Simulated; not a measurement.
# MnFeAs: which magnetic order is lowest, part 2 of 2

A self-consistent run ends on one state, which hangs on the start. Several orders of MnFeAs are therefore started and their energies compared.

Plane-wave spin-polarised DFT; first run at LDA; each input names its own settings.

So far, largest site moment (μB): step 2 (order 1, typed as ferro ++++) 3.07; step 3 (order 2, typed as antiferro +−+−) 3.08; step 4 (run 3 (antiferro q=(0,1/2,1/2) +−+−−++−)) 3.09.

In doubt: warnings of the run leave room for a lower electronic state (step 6), so energies may not be the lowest and differences between runs may mislead.

## Step 5: Run 4 (antiferro q=(0,1/2,0) +−+−−+−+)

Level of this step: LDA; plane-wave spin-polarised DFT, collinear, default PAW files, self-consistent single point.

The density is converged from the given moments; the state reached depends on that start.

This order needs a doubled cell of 12 atoms.

This run holds the same structure in another cell (c 7.067 → 5.995 Å, α 58.0 → 90.0°).

Contents of input.yaml:

```yaml
crystal:
  lattice:
    - [3.7429, 0.0, 0.0]
    - [0.0, 7.4858, 0.0]
    - [0.0, 0.0, 5.9947]
  atoms:
    - { symbol: Mn, position: [0.0, 0.25, 0.3293], spin: 3.5 }
    - { symbol: Mn, position: [0.0, 0.75, 0.3293], spin: -3.5 }
    - { symbol: Mn, position: [0.5, 0.0, 0.6707], spin: 3.5 }
    - { symbol: Mn, position: [0.5, 0.5, 0.6707], spin: -3.5 }
    - { symbol: Fe, position: [0.0, 0.0, 0.0], spin: -2.8 }
    - { symbol: Fe, position: [0.0, 0.5, 0.0], spin: 2.8 }
    - { symbol: Fe, position: [0.5, 0.25, 0.0], spin: -2.8 }
    - { symbol: Fe, position: [0.5, 0.75, 0.0], spin: 2.8 }
    - { symbol: As, position: [0.0, 0.25, 0.746] }
    - { symbol: As, position: [0.0, 0.75, 0.746] }
    - { symbol: As, position: [0.5, 0.0, 0.254] }
    - { symbol: As, position: [0.5, 0.5, 0.254] }
magnetization:
  spin_polarized: true
kpoints:
  mp_grid: { grid: [10, 5, 6] }
hamiltonian:
  xc: lda
scf:
  occupations: { method: fermi_dirac, width: 0.1 }
  lower_state_search: "off"
checkpoint:
  write: ground.run
  compress: false
  write_wavefunctions: false
  write_every: 100000
```

Started as:

```sh
$ dft run input.yaml --threads 4 --pin off --max-ram 8192MiB --backend cpu --events-out ev --progress --plain --runs-dir out
```

Numbers of over 12 decimals in the logs are rounded to 6 here.

What it wrote:

```text
[...]
Crystal: 12 atoms, lattice volume = 167.963 Å³
Basis set: ecut = 420 eV, 3293 PW (Γ)
Bands: 126, of which v1, the nominal top of the filled ones, is band 92 counted from 1 (91 counted from 0)
Symmetry: 4 space group operations
[...]
k-points: 96 of 300
[...]
Starting moments: Σ|m| = 25.2 μB on 8 of 12 sites
[...]
Free energy (F): -52140.113295 eV
[...]
Internal energy: -52139.639609 eV  (E = F + TS)
E sigma→0 (E₀):  -52139.876452 eV
Entropy (-TS):   -0.473686 eV (-39.474 meV/atom)
Fermi energy:    15.791601 eV
[...]
[key lines of the parts left out:]
SCF converged after 29 iterations
Magnetization: 0.0000 μB (92.0000 up, 92.0000 down)
```

Run time: 86 s. Hardware: 4 threads of Arm Neoverse V2, shared host; peak memory 2.4 GiB; 5.6 min of CPU time.

The run ends antiferromagnetic, with moments up to 3.09 μB, 5.23 meV an atom above the first run in free energy.

## Step 6: Run 5 (antiferro q=(0,0,1/2) +−+−+−−+)

This order needs a doubled cell of 12 atoms.

This run holds the same structure in another cell (b 7.486 → 3.743 Å, c 5.995 → 11.989 Å).

input.yaml, the sections that differ from step 5:

```yaml
crystal:
  lattice:
    - [3.7429, 0.0, 0.0]
    - [0.0, 3.7429, 0.0]
    - [0.0, 0.0, 11.9894]
  atoms:
    - { symbol: Mn, position: [0.0, 0.5, 0.16465], spin: 3.5 }
    - { symbol: Mn, position: [0.0, 0.5, 0.66465], spin: -3.5 }
    - { symbol: Mn, position: [0.5, 0.0, 0.33535], spin: 3.5 }
    - { symbol: Mn, position: [0.5, 0.0, 0.83535], spin: -3.5 }
    - { symbol: Fe, position: [0.0, 0.0, 0.0], spin: 2.8 }
    - { symbol: Fe, position: [0.0, 0.0, 0.5], spin: -2.8 }
    - { symbol: Fe, position: [0.5, 0.5, 0.0], spin: -2.8 }
    - { symbol: Fe, position: [0.5, 0.5, 0.5], spin: 2.8 }
    - { symbol: As, position: [0.0, 0.5, 0.373] }
    - { symbol: As, position: [0.0, 0.5, 0.873] }
    - { symbol: As, position: [0.5, 0.0, 0.127] }
    - { symbol: As, position: [0.5, 0.0, 0.627] }
kpoints:
  mp_grid: { grid: [10, 10, 3] }
# magnetization, hamiltonian, scf, checkpoint: as in step 5
```

What it wrote:

```text
[...]
Crystal: 12 atoms, lattice volume = 167.963 Å³
Basis set: ecut = 420 eV, 3297 PW (Γ)
Bands: 126, of which v1, the nominal top of the filled ones, is band 92 counted from 1 (91 counted from 0)
Symmetry: 8 space group operations
[...]
k-points: 72 of 300
[...]
Starting moments: Σ|m| = 25.2 μB on 8 of 12 sites
[...]
Free energy (F): -52139.971763 eV
[...]
Internal energy: -52139.449799 eV  (E = F + TS)
E sigma→0 (E₀):  -52139.710781 eV
Entropy (-TS):   -0.521964 eV (-43.497 meV/atom)
Fermi energy:    15.794972 eV
[...]
[key lines of the parts left out:]
SCF converged after 36 iterations
Magnetization: 0.0001 μB (92.0001 up, 91.9999 down)
```

It took 2.5 min on 4 threads; peak memory 2.2 GiB.

The run ends antiferromagnetic, with moments up to 3.04 μB; some typed moments fell under 0.15 μB, 17.0 meV an atom above the first run in free energy.

## Step 7: Ranking

Lowest of the starts tried; no proof of the ground state; magnetic atoms are those with over 0.25 μB in the lowest state with moments; «order kept» is no where a typed moment turned over or fell under 0.15 μB. Ranking, by row:

| typed order | final state | order kept | energy over the lowest (meV an atom) | energy (meV a magnetic atom) | largest moment (μB) | net moment (μB a cell) | atoms |
| --- | --- | --- | --- | --- | --- | --- | --- |
| antiferro +-+- | antiferromagnetic | no | 0 | 0 | 3.076 | -0.001 | 6 |
| ferro ++++ | ferromagnetic | yes | 9.246 | 27.74 | 3.073 | 7.901 | 6 |
| antiferro q=(0,1/2,1/2) +-+--++- | antiferromagnetic | no | 13 | 38.99 | 3.093 | 0 | 12 |
| antiferro q=(0,1/2,0) +-+--+-+ | antiferromagnetic | yes | 14.48 | 43.43 | 3.087 | 0 | 12 |
| antiferro q=(0,0,1/2) +-+-+--+ | antiferromagnetic | no | 26.27 | 78.82 | 3.045 | 0 | 12 |

## Step 8: What came out

| Quantity | Value |
| --- | --- |
| lowest state found | antiferromagnetic (typed antiferro +−+−) |
| largest site moment in that state | 3.08 μB |
| net moment a cell in that state | 0 μB |
| next state | ferromagnetic, 27.7 meV a magnetic atom higher |

In words: Of the runs that finished, the antiferromagnetic state from the start «antiferro +−+−» lies lowest, with moments up to 3.08 μB, 28 meV a magnetic atom below the next, a ferromagnetic state. 3 of 5 starts lost or turned typed moments, so their energies belong to the state reached, not the one typed. These are free energies at a smearing of 0.1 eV; extrapolated to zero width the step to the next state is 17.0 meV a magnetic atom.

What this leaves open: The k meshes of the cells are not all equivalent, which blurs small differences. Only free energies at a smearing of 0.1 eV are compared; with states at the Fermi level the differences shift at zero width. Only 5 distinct end states were reached, which is no proof of the ground state: further patterns and wavevectors are not in the ranking. The cell is a database entry; whether it is the phase that this substance takes at low temperature was not checked, so the results belong to this structure alone. The program's own search for lower states was off in the run that this rests on.

[Logs and program files are shortened in this print: banners, set-up blocks, solver, clock and traceback lines can be left out without a mark of their own.]

[Logs are printed without paths, hosts, clocks, repeated set-up lines and the standing remarks that a program may print on its own settings, such as how far it seeks lower states.]

[Hosts, paths, dates, database ids (printed as entryN), source tags and the programs' standing remarks are cut or masked in the printed files.]

[Where a cell is said to come from a database of computed structures, the database is the Materials Project.]
